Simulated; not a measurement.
## ZnO (P6_3mc): O_i (6-fold void), q = −1

Aim: the structure, spin and electronic states of O_i (6-fold void) in ZnO (P6_3mc) with charge −1. The model is a cell of 72 host atoms with 1 O put in.

Main program and level: unnamed code; plane-wave PAW DFT, r2SCAN; relaxation and single points of a defect supercell at fixed charge in a uniform background.

## Step 1: Starting point

The cell holds 73 atoms: 36 Zn and 37 O. Cell: a = 9.705 Å, b = 9.705 Å, c = 10.424 Å, α = 90.0°, β = 90.0°, γ = 120.0°. It derives from ZnO (space group P6_3mc). Nearest the centre at fractional (0.719, 0.772, 0.345): O73 at 0.00 Å, Zn70 at 1.89 Å, O68 at 1.89 Å, O67 at 1.90 Å, O43 at 1.90 Å, Zn65 at 1.90 Å, Zn41 at 1.90 Å, Zn62 at 2.92 Å. The cell carries charge −1.

Screening for the image-charge correction: ε∞ = (5.30, 5.30, 5.34), ε0 = (10.07, 10.07, 10.93), from a response run on this crystal (DFPT, PBEsol) at that run's own cell.

The cell's shortest repeat is 9.7 Å.

The run is spin-polarised, with the moment locked to 1 μB.

## Step 2: Relaxing the atoms, r2SCAN

Random displacements of about 0.05 Å break the site symmetry at the start, so that the relaxation can reach a distorted minimum if there is one. Forces are taken at one point at (¼, ¼, ¼). The cell holds 1 electron more than the neutral one, with a uniform background that keeps it neutral on the whole. The electron count is odd, so at least one spin is unpaired; this run locks the moment at 1 μB.

Contents of qm1_M1.relax/input.yaml:

```yaml
crystal:
  lattice:
    - [9.70468648, 0.0, 0.0]
    - [-4.85234324, 8.40450503, 0.0]
    - [0.0, 0.0, 10.424417]
  atoms:
    - { symbol: Zn, position: [0.22222222, 0.11111111, 0.25020876] }
    - { symbol: Zn, position: [0.11111111, 0.22222222, 0.00020876] }
    - { symbol: O, position: [0.22222222, 0.11111111, 0.43994624] }
    - { symbol: O, position: [0.11111111, 0.22222222, 0.18994624] }
    - { symbol: Zn, position: [0.22222222, 0.11111111, 0.75020876] }
    - { symbol: Zn, position: [0.11111111, 0.22222222, 0.50020876] }
    - { symbol: O, position: [0.22222222, 0.11111111, 0.93994624] }
    - { symbol: O, position: [0.11111111, 0.22222222, 0.68994624] }
    - { symbol: Zn, position: [0.22222222, 0.44444444, 0.25020876] }
    - { symbol: Zn, position: [0.11111111, 0.55555556, 0.00020876] }
    - { symbol: O, position: [0.22222222, 0.44444444, 0.43994624] }
    - { symbol: O, position: [0.11111111, 0.55555556, 0.18994624] }
    - { symbol: Zn, position: [0.22222222, 0.44444444, 0.75020876] }
    - { symbol: Zn, position: [0.11111111, 0.55555556, 0.50020876] }
    - { symbol: O, position: [0.22222222, 0.44444444, 0.93994624] }
    - { symbol: O, position: [0.11111111, 0.55555556, 0.68994624] }
    - { symbol: Zn, position: [0.22222222, 0.77777778, 0.25020876] }
    - { symbol: Zn, position: [0.11111111, 0.88888889, 0.00020876] }
    - { symbol: O, position: [0.22222222, 0.77777778, 0.43994624] }
    - { symbol: O, position: [0.11111111, 0.88888889, 0.18994624] }
    - { symbol: Zn, position: [0.22222222, 0.77777778, 0.75020876] }
    - { symbol: Zn, position: [0.11111111, 0.88888889, 0.50020876] }
    - { symbol: O, position: [0.22222222, 0.77777778, 0.93994624] }
    - { symbol: O, position: [0.11111111, 0.88888889, 0.68994624] }
    - { symbol: Zn, position: [0.55555556, 0.11111111, 0.25020876] }
    - { symbol: Zn, position: [0.44444444, 0.22222222, 0.00020876] }
    - { symbol: O, position: [0.55555556, 0.11111111, 0.43994624] }
    - { symbol: O, position: [0.44444444, 0.22222222, 0.18994624] }
    - { symbol: Zn, position: [0.55555556, 0.11111111, 0.75020876] }
    - { symbol: Zn, position: [0.44444444, 0.22222222, 0.50020876] }
    - { symbol: O, position: [0.55555556, 0.11111111, 0.93994624] }
    - { symbol: O, position: [0.44444444, 0.22222222, 0.68994624] }
    - { symbol: Zn, position: [0.55555556, 0.44444444, 0.25020876] }
    - { symbol: Zn, position: [0.44444444, 0.55555556, 0.00020876] }
    - { symbol: O, position: [0.55555556, 0.44444444, 0.43994624] }
    - { symbol: O, position: [0.44444444, 0.55555556, 0.18994624] }
    - { symbol: Zn, position: [0.55555556, 0.44444444, 0.75020876] }
    - { symbol: Zn, position: [0.44444444, 0.55555556, 0.50020876] }
    - { symbol: O, position: [0.55555556, 0.44444444, 0.93994624] }
    - { symbol: O, position: [0.44444444, 0.55555556, 0.68994624] }
    - { symbol: Zn, position: [0.55555556, 0.77777778, 0.25020876] }
    - { symbol: Zn, position: [0.44444444, 0.88888889, 0.00020876] }
    - { symbol: O, position: [0.55555556, 0.77777778, 0.43994624] }
    - { symbol: O, position: [0.44444444, 0.88888889, 0.18994624] }
    - { symbol: Zn, position: [0.55555556, 0.77777778, 0.75020876] }
    - { symbol: Zn, position: [0.44444444, 0.88888889, 0.50020876] }
    - { symbol: O, position: [0.55555556, 0.77777778, 0.93994624] }
    - { symbol: O, position: [0.44444444, 0.88888889, 0.68994624] }
    - { symbol: Zn, position: [0.88888889, 0.11111111, 0.25020876] }
    - { symbol: Zn, position: [0.77777778, 0.22222222, 0.00020876] }
    - { symbol: O, position: [0.88888889, 0.11111111, 0.43994624] }
    - { symbol: O, position: [0.77777778, 0.22222222, 0.18994624] }
    - { symbol: Zn, position: [0.88888889, 0.11111111, 0.75020876] }
    - { symbol: Zn, position: [0.77777778, 0.22222222, 0.50020876] }
    - { symbol: O, position: [0.88888889, 0.11111111, 0.93994624] }
    - { symbol: O, position: [0.77777778, 0.22222222, 0.68994624] }
    - { symbol: Zn, position: [0.88888889, 0.44444444, 0.25020876] }
    - { symbol: Zn, position: [0.77777778, 0.55555556, 0.00020876] }
    - { symbol: O, position: [0.88888889, 0.44444444, 0.43994624] }
    - { symbol: O, position: [0.77777778, 0.55555556, 0.18994624] }
    - { symbol: Zn, position: [0.88888889, 0.44444444, 0.75020876] }
    - { symbol: Zn, position: [0.77777778, 0.55555556, 0.50020876] }
    - { symbol: O, position: [0.88888889, 0.44444444, 0.93994624] }
    - { symbol: O, position: [0.77777778, 0.55555556, 0.68994624] }
    - { symbol: Zn, position: [0.88888889, 0.77777778, 0.25020876] }
    - { symbol: Zn, position: [0.77777778, 0.88888889, 0.00020876] }
    - { symbol: O, position: [0.88888889, 0.77777778, 0.43994624] }
    - { symbol: O, position: [0.77777778, 0.88888889, 0.18994624] }
    - { symbol: Zn, position: [0.88888889, 0.77777778, 0.75020876] }
    - { symbol: Zn, position: [0.77777778, 0.88888889, 0.50020876] }
    - { symbol: O, position: [0.88888889, 0.77777778, 0.93994624] }
    - { symbol: O, position: [0.77777778, 0.88888889, 0.68994624] }
    - { symbol: O, position: [0.719085, 0.771503, 0.345078] }
  host:
    repeats: [3, 3, 2]
    atoms:
      - { symbol: Zn, position: [0.66666667, 0.33333333, 0.50041752] }
      - { symbol: Zn, position: [0.33333333, 0.66666667, 0.00041752] }
      - { symbol: O, position: [0.66666667, 0.33333333, 0.87989248] }
      - { symbol: O, position: [0.33333333, 0.66666667, 0.37989248] }
total_charge: -1
basis:
  ecutwfc: 500
  xc_grid: 2
hamiltonian:
  xc: r2scan
  pseudopotentials: { kind: paw, paw: { folder: soft_1 } }
kpoints:
  mp_grid: { grid: [1, 1, 1], shift: [0.25, 0.25, 0.25] }
magnetization:
  spin_polarized: true
  initial_magnetization: 1
  spin_locking: { lock_magnetization: hard }
scf:
  occupations: { method: fixed }
  max_iter: 80
output:
  forces: true
  charged_corrections:
    epsilon: [5.3, 5.3, 5.34]
    static_epsilon: [10.07, 10.07, 10.93]
    defect_position: [0.719085, 0.771503, 0.345078]
relax:
  f_tol: 0.02
  max_steps: 80
  random_displacement: { amplitude: 0.05, seed: 3952 }
checkpoint:
  write: "../qm1_M1.relax.run"
  compress: false
  write_wavefunctions: true
  write_every: 100000
```

On the command line:

```
dft run input.yaml --threads 4 --pin off --max-ram 15073MiB --backend cpu --events-out ev --progress --plain --runs-dir out
```

Numbers of over 12 decimals in the logs are rounded to 6 here.

The program printed:

```text
[... repeated set-up lines and file paths are left out, and long positions are rounded to six places ...]
Warning: This run holds its total moment fixed (magnetization.spin_locking.lock_magnetization: hard) and mixes its density by anderson or broyden (scf.mixing.algorithm, typed or taken by auto). [...]
Engine: dft, aarch64-unknown-linux-gnu
Pseudopotentials: kind: paw
Pseudopotential: Zn, paw, valence charge 12, recommended cutoff 500 eV (meta_gga), soft_1/Zn.paw
Pseudopotential: O, paw, valence charge 6, recommended cutoff 500 eV (meta_gga), soft_1/O.paw
Functional definition: r2SCAN
  parameter k0 = 0.174
  parameter k1 = 0.065
  parameter a1 = 4.9479
  exchange = r2scan_x(k0 = k0, k1 = k1, a1 = a1)
  correlation = r2scan_c
Crystal: 73 atoms, lattice volume = 850.248 Å³
Basis set: ecut = 500 eV, 21561 PW (Γ), exchange–correlation on 144×144×160 points (8 copies of the dense FFT grid, shifted against one another)
Bands: 401, of which v1, the nominal top of the filled ones, is band 328 counted from 1 (327 counted from 0)
Symmetry: 1 space group operations
k-points: 1
Non-local potential: Zn, projectors of the file, l = 0: 2, l = 1: 2, l = 2: 3, l = 3: 1
Non-local potential: O, projectors of the file, l = 0: 2, l = 1: 2, l = 2: 1
PAW form: soft (Blöchl's): semilocal exchange-correlation on the pseudo side does not see the compensation charge
PAW frozen core: Zn, regenerated for the run's functional (the file was generated under x = pbe(κ = 0.804, μ = 0.219515), c = pbe(β = 0.066725))
PAW frozen core: O, regenerated for the run's functional (the file was generated under x = pbe(κ = 0.804, μ = 0.219515), c = pbe(β = 0.066725))
PAW one-centre angular grid: Zn, 590 points (default); XC on 160 Gauss nodes
PAW one-centre angular grid: O, 302 points (default); XC on 160 Gauss nodes
Initial density: superposition of atomic densities (chi_scale 0.1, normalization cell, long waves kept (reshape's long-wave potential 0.39 eV rms))
Starting moments: Σ|m| = 1 μB on 73 of 73 sites
Initial wavefunctions: pseudopotential atomic-orbital guess
Functional: x = r2scan, c = r2scan; τ floored in thin density (d = 2e-4 eV/Å³)
SCF iter   1: F=—  HF=-140784.903983 eV  |F-HF|=—  |Δ(HF+E_count)|=         —  Δρ=6.41e-2 (↑5.99e-2 ↓6.41e-2)  dr2=8.99e1  dr2_τ=5.11e-1  dr2_m=1.13e-1  M=1.000 μB ∫|m|=1.016 μB  β_m=1.20  ethr=3.10e-3  ⟨swp⟩=5.0  Hψ=2936  notcnv=0  defer=142
preconditioner: auto → Resta (q_TF=auto, 2.612 Å⁻¹)  ε∞=5.8  [insulator: Δε(μ)=0.216 eV  Ē_g=14.830 eV  n_scr=242 (ndim 8)  ℏωp=32.6 eV  f_vac=0.000  ε∞_Penn≈5.8]
spin=Collinear: Resta preconditioning applied to the charge; magnetization (m = ρ↑ − ρ↓) channel mixes plain (no charge-response kernel on spin).
SCF iter   2: F=—  HF=-140770.843762 eV  |F-HF|=—  |Δ(HF+E_count)|=    1.41e1  Δρ=3.47e-2 (↑3.47e-2 ↓3.30e-2)  dr2=2.36e1  dr2_τ=3.63e-1  dr2_m=1.57e-1  M=1.000 μB ∫|m|=1.122 μB  β_m=1.20  ethr=3.10e-3  ⟨swp⟩=2.5  Hψ=1543  notcnv=0  defer=136  κ⁻¹=1.0e0(r=1)
SCF iter   3: F=—  HF=-140768.861431 eV  |F-HF|=—  |Δ(HF+E_count)|=    1.98e0  Δρ=1.97e-2 (↑1.97e-2 ↓1.97e-2)  dr2=8.87e0  dr2_τ=5.41e-2  dr2_m=2.07e-2  M=1.000 μB ∫|m|=1.203 μB  β_m=1.20  ethr=3.10e-3  ⟨swp⟩=2.5  Hψ=1539  notcnv=0  defer=140  κ⁻¹=8.0e-2(r=2)
SCF iter   4: F=—  HF=-140768.281144 eV  |F-HF|=—  |Δ(HF+E_count)|=   5.80e-1  Δρ=1.27e-2 (↑8.04e-3 ↓1.27e-2)  dr2=4.58e0  dr2_τ=4.19e-2  dr2_m=1.29e-1  M=1.000 μB ∫|m|=2.004 μB  β_m=1.20  ethr=1.35e-3  ⟨swp⟩=2.5  Hψ=1505  notcnv=0  defer=141  κ⁻¹=9.9e-3(r=3)
SCF iter   5: F=—  HF=-140768.129929 eV  |F-HF|=—  |Δ(HF+E_count)|=   1.51e-1  Δρ=6.34e-3 (↑5.02e-3 ↓6.34e-3)  dr2=7.17e-1  dr2_τ=9.06e-3  dr2_m=5.26e-2  M=1.000 μB ∫|m|=1.644 μB  β_m=1.20  ethr=7.00e-4  ⟨swp⟩=2.5  Hψ=1329  notcnv=0  defer=142  κ⁻¹=5.6e-3(r=4)
SCF iter   6: F=—  HF=-140768.436056 eV  |F-HF|=—  |Δ(HF+E_count)|=   3.06e-1  Δρ=5.67e-3 (↑3.58e-3 ↓5.67e-3)  dr2=5.95e-1  dr2_τ=8.16e-3  dr2_m=2.17e-2  M=1.000 μB ∫|m|=1.390 μB  β_m=1.20  ethr=1.10e-4  ⟨swp⟩=2.5  Hψ=1537  notcnv=0  defer=142  κ⁻¹=1.4e-3(r=5)
SCF iter   7: F=—  HF=-140768.547812 eV  |F-HF|=—  |Δ(HF+E_count)|=   1.12e-1  Δρ=2.70e-3 (↑2.70e-3 ↓2.46e-3)  dr2=1.74e-1  dr2_τ=1.47e-3  dr2_m=1.33e-3  M=1.000 μB ∫|m|=1.338 μB  β_m=1.20  ethr=9.08e-5  ⟨swp⟩=2.5  Hψ=1329  notcnv=0  defer=142  κ⁻¹=3.0e-4(r=6)
SCF iter   8: F=—  HF=-140768.563382 eV  |F-HF|=—  |Δ(HF+E_count)|=   1.56e-2  Δρ=1.43e-3 (↑1.16e-3 ↓1.43e-3)  dr2=2.36e-2  dr2_τ=4.26e-4  dr2_m=3.47e-3  M=1.000 μB ∫|m|=1.470 μB  β_m=1.20  ethr=2.65e-5  ⟨swp⟩=2.5  Hψ=1432  notcnv=0  defer=143  κ⁻¹=1.4e-4(r=7)
SCF iter   9: F=—  HF=-140768.555958 eV  |F-HF|=—  |Δ(HF+E_count)|=   7.42e-3  Δρ=1.03e-3 (↑5.11e-4 ↓1.03e-3)  dr2=1.93e-2  dr2_τ=2.12e-4  dr2_m=7.70e-4  M=1.000 μB ∫|m|=1.584 μB  β_m=1.20  ethr=3.60e-6  ⟨swp⟩=2.5  Hψ=1433  notcnv=0  defer=143  κ⁻¹=3.4e-5(r=8)
SCF iter  10: F=—  HF=-140768.556426 eV  |F-HF|=—  |Δ(HF+E_count)|=   4.68e-4  Δρ=4.66e-4 (↑3.86e-4 ↓4.66e-4)  dr2=3.72e-3  dr2_τ=3.40e-5  dr2_m=6.97e-5  M=1.000 μB ∫|m|=1.562 μB  β_m=1.20  ethr=2.95e-6  ⟨swp⟩=2.0  Hψ=1002  notcnv=0  defer=143  κ⁻¹=2.6e-5(r=8)
[...]
relax step  17: F+E_penalty+E_count = -140773.55942485 eV  Δ(F+E_penalty+E_count) = -1.185e-4 eV  max|allowed force component| = 1.064e-2 eV/Å  Δτ_max = 0.0059 Å  (8 SCF iters, accepted)
NSCF: frozen V_eff on 1 k-points
the band table was solved once a step of the walk had ended and its energy, with any forces and stress, was formed, with the checks that follow a solve (3072 applications of the Hamiltonian). They found nothing against the state; [...]
iter 1 solved again at ethr=1.25e-11 eV; its pass at ethr=3.10e-3 eV (dr2=8.16e-8 eV) is discarded
SCF iter   1: F=—  HF=-140773.559425 eV  |F-HF|=—  |Δ(HF+E_count)|=         —  Δρ=1.68e-6 (↑1.62e-6 ↓1.68e-6)  dr2=8.15e-8  dr2_τ=4.38e-10  dr2_m=1.45e-10  M=1.000 μB ∫|m|=1.198 μB  β_m=1.20  ethr=1.25e-11  ⟨swp⟩=1.0  Hψ=2232  notcnv=0
SCF iter   2: F=-140773.559425 eV  HF=-140773.559425 eV  |F-HF|=1.36e-8  |Δ(HF+E_count)|=  9.90e-10  Δρ=1.19e-6 (↑1.19e-6 ↓1.18e-6)  dr2=4.96e-8  dr2_τ=2.23e-10  dr2_m=2.03e-11  M=1.000 μB ∫|m|=1.198 μB  ethr=1.24e-11  ⟨swp⟩=3.0  Hψ=1758  notcnv=0
SCF 18 converged in 2 iterations: F = -140773.559425 eV  dr2 = 4.96e-8
NSCF: frozen V_eff on 1 k-points
the band table was solved once a step of the walk had ended and its energy, with any forces and stress, was formed, with the checks that follow a solve (2262 applications of the Hamiltonian). They found nothing against the state; [...]
SCF converged after 2 iterations
Stability not checked: this state was not tested for a lower state beside it, because the mixer in use, unlike msr1, does not test its closes by its own steps (another_mixer; see scf.mixing.algorithm and scf.lower_state_search)
Magnetization: 1.0000 μB (328.0000 up, 327.0000 down)
Absolute magnetization: 1.2075 μB (∫|ρ↑−ρ↓|, with the PAW one-centre terms)
Spin contamination: 0.0070 ħ² per cell (⟨S²⟩ above its minimum at these occupations)
Per-site moments (μB) at R_I (Å): [(0.000283717, 0.812561), (3.2737642564610714e-5, 0.810904), (0.00776803, 0.799984), [... 70 left out ...]
Free energy (F): -140773.559425 eV
Harris-Foulkes:  -140773.559425 eV  (|F-HF|=1.36e-8)
Internal energy: -140773.559425 eV  (E = F + TS)
E sigma→0 (E₀):  -140773.559425 eV
Fermi energy:    7.364535 (↑ 7.187455, ↓ 7.364535) eV
--- Per-component energies (eV) ---
  E_band       = 914.122355
  E_kinetic    = 11527.349548
  E_local      = -80193.890586  (includes V_loc(G=0)·N_el)
  E_nonlocal   = 31875.084784
  E_hartree    = 30247.238541
  E_xc         = -5126.916375
  E_vxc        = -5603.421496  (∫ρ·V_xc dr)
  E_paw        = -75174.189228  (= ΣΔE_a)
  E_vpaw       = -17515.724112  (= ΣTr[D̂ρ^β])
  E_aug_tail   = 0.012029  (compensation charges beyond the density's cutoff)
  E_vtau       = 330.235263  (kinetic-family band-sum trace: ∫τ·v_τ [+ j·A + Jᵃ·Aᵃ] dr)
  E_ewald      = -53920.492108
  E_core_change = -7.756029  (= ΣΔE_core)
  E_smearing   = -0.000000  (= −TS)
  E_closure    = 0.000000  (closes the sum)
  E_deformation_potential = -14.244961  (in the stress; not in F)
  Σ components = -140773.559425   (vs F -140773.559425, Δ=0.00e0)
--- Forces (eV/Å), atoms counted from 1 ---
  atom   1  Zn    -0.00125212    -0.00211832     0.00509284
  atom   2  Zn     0.00155523    -0.00107680    -0.00513712
  [... 35 atoms left out ...]
  atom  38  Zn    -0.00460635    -0.00093501     0.00016167
  [... 2 atoms left out ...]
  atom  41  Zn    -0.00584917    -0.00375420    -0.00047601
  [... 1 atom left out ...]
  atom  43  O     -0.00843563     0.00437270     0.00311772
  [... 16 atoms left out ...]
  atom  60  O     -0.01061768     0.00834816     0.00745840
  [... 1 atom left out ...]
  atom  62  Zn     0.00162981    -0.00203174    -0.00399909
  [... 2 atoms left out ...]
  atom  65  Zn     0.00196022    -0.00608515    -0.00071648
  [... 1 atom left out ...]
  atom  67  O     -0.00062181    -0.00126748    -0.00518092
  atom  68  O      0.00449410     0.00197023    -0.00145820
  [... 1 atom left out ...]
  atom  70  Zn    -0.00266347     0.00635881    -0.00107804
  [... 2 atoms left out ...]
  atom  73  O      0.00524181     0.00416001    -0.00583224
  max |Σ_I F_I| component: 1.44e-3 eV/Å
--- Charged-cell corrections in eV (Makov–Payne, q = -1.000 e, ε = [10.070, 10.070, 10.930]) ---
  F (periodic)     = -140773.559425  (uncorrected; the corrections below are reported, never added to it)
  E_corr1          = +0.209311  (monopole, q²α_M/2ε̄L, of the cell on which ε is isotropic)
  F Makov-Payne    = -140773.350114  (F + E_corr1; no measured alignment; for a localised charge, not one spread in a band: unchecked)
  no potential alignment in this run, which stands beside a crystal: run the host's input off dft write-host-input, and read the two finished runs by dft place-levels (neither reads a slab, a wire or a sheet, whose cell leaves a vacuum)
--- Band table (eV) ---
  k-point 0 ↑: bands = ["-12.2677", "-12.0361", "-11.9390", "-11.8919", [... 393 left out ...] "17.8558", "17.9053", "18.0317", "18.1473"]
  k-point 0 ↓: bands = ["-12.0588", "-11.9367", "-11.8973", "-11.8735", [... 393 left out ...] "17.8574", "17.9109", "18.0382", "18.1564"]
--- Relaxed structure (17 steps of the walk, 14 accepted, 0 SCFs on fresh bases) ---
  F+E_penalty+E_count = -140773.55942485 eV   max|allowed force component| = 1.064e-2 eV/Å
  atoms:
    - { symbol: Zn, position: [0.219770, 0.108547, 0.249872] }
    - { symbol: Zn, position: [0.109697, 0.224506, 0.000530] }
    [... 35 atoms left out ...]
    - { symbol: Zn, position: [0.459690, 0.568906, 0.490491] }
    [... 2 atoms left out ...]
    - { symbol: Zn, position: [0.553430, 0.767776, 0.255718] }
    [... 1 atom left out ...]
    - { symbol: O, position: [0.550508, 0.799290, 0.452107] }
    [... 16 atoms left out ...]
    - { symbol: O, position: [0.783699, 0.547051, 0.176196] }
    [... 1 atom left out ...]
    - { symbol: Zn, position: [0.780443, 0.564896, 0.495365] }
    [... 2 atoms left out ...]
    - { symbol: Zn, position: [0.875085, 0.765664, 0.257232] }
    [... 1 atom left out ...]
    - { symbol: O, position: [0.909364, 0.792695, 0.453093] }
    - { symbol: O, position: [0.777470, 0.892285, 0.184922] }
    [... 1 atom left out ...]
    - { symbol: Zn, position: [0.776291, 0.886819, 0.495185] }
    [... 2 atoms left out ...]
    - { symbol: O, position: [0.650421, 0.648666, 0.339162] }
```

The job ended after 21 min (4 threads of Arm Neoverse V2, shared host; peak memory 5.1 GiB).

Step by step:

```tsv
step	energy less that of the first step (eV)	largest force component (eV/Å)
1	0.0000	5.7401
2	-3.2262	2.4604
3	-4.5964	0.6977
4	-4.7286	0.4465
5	-4.8735	0.2196
6	-4.9406	0.1605
7	-4.9388	0.3184
8	-4.9653	0.0783
9	-4.9753	0.1511
10	-4.9688	0.1992
11	-4.9857	0.0479
12	-4.9928	0.0602
13	-4.9942	0.0640
14	-4.9960	0.0449
15	-4.9939	0.0779
16	-4.9967	0.0220
17	-4.9968	0.0106
```

Relaxation steps 7, 10, 15 were tried and not accepted.

The atoms that moved most (Å, from the sites as typed, ahead of the random displacement, the mean shift of all atoms taken out):

```tsv
atom	dx	dy	dz	length
O73	-0.066	-1.030	-0.059	1.034
O43	-0.149	0.183	0.130	0.269
O35	0.045	-0.131	0.196	0.240
O67	0.131	0.128	0.140	0.230
O36	-0.127	-0.052	-0.175	0.222
O60	0.103	-0.069	-0.140	0.187
Zn38	0.087	0.115	-0.098	0.175
Zn46	-0.106	0.100	0.087	0.170
```

The largest force component ends at 0.0106 eV/Å, within the tolerance of 0.02 eV/Å. The energy fell by 5.00 eV, counted from the randomly displaced start.

Neighbours of O73 at the end:

```tsv
atom	distance (Å)
Zn33	1.945
Zn41	2.017
Zn65	2.073
O35	2.232
Zn38	2.254
O43	2.425
Zn62	2.435
O67	2.483
```

(Continued in part 2 of 2.)

[Logs are printed without paths, hosts, clocks, repeated set-up lines and the standing remarks that a program may print on its own settings, such as how far it seeks lower states.]

[Hosts, paths, dates, database ids (printed as entryN), source tags and the programs' standing remarks are cut or masked in the printed files.]

[A defect's name tells the site on which it was built; relaxed atoms can leave that site.]

[For some hosts the program warned that the k-mesh of the response run may be too coarse for force constants and the static dielectric constant; such warnings are not shown here.]
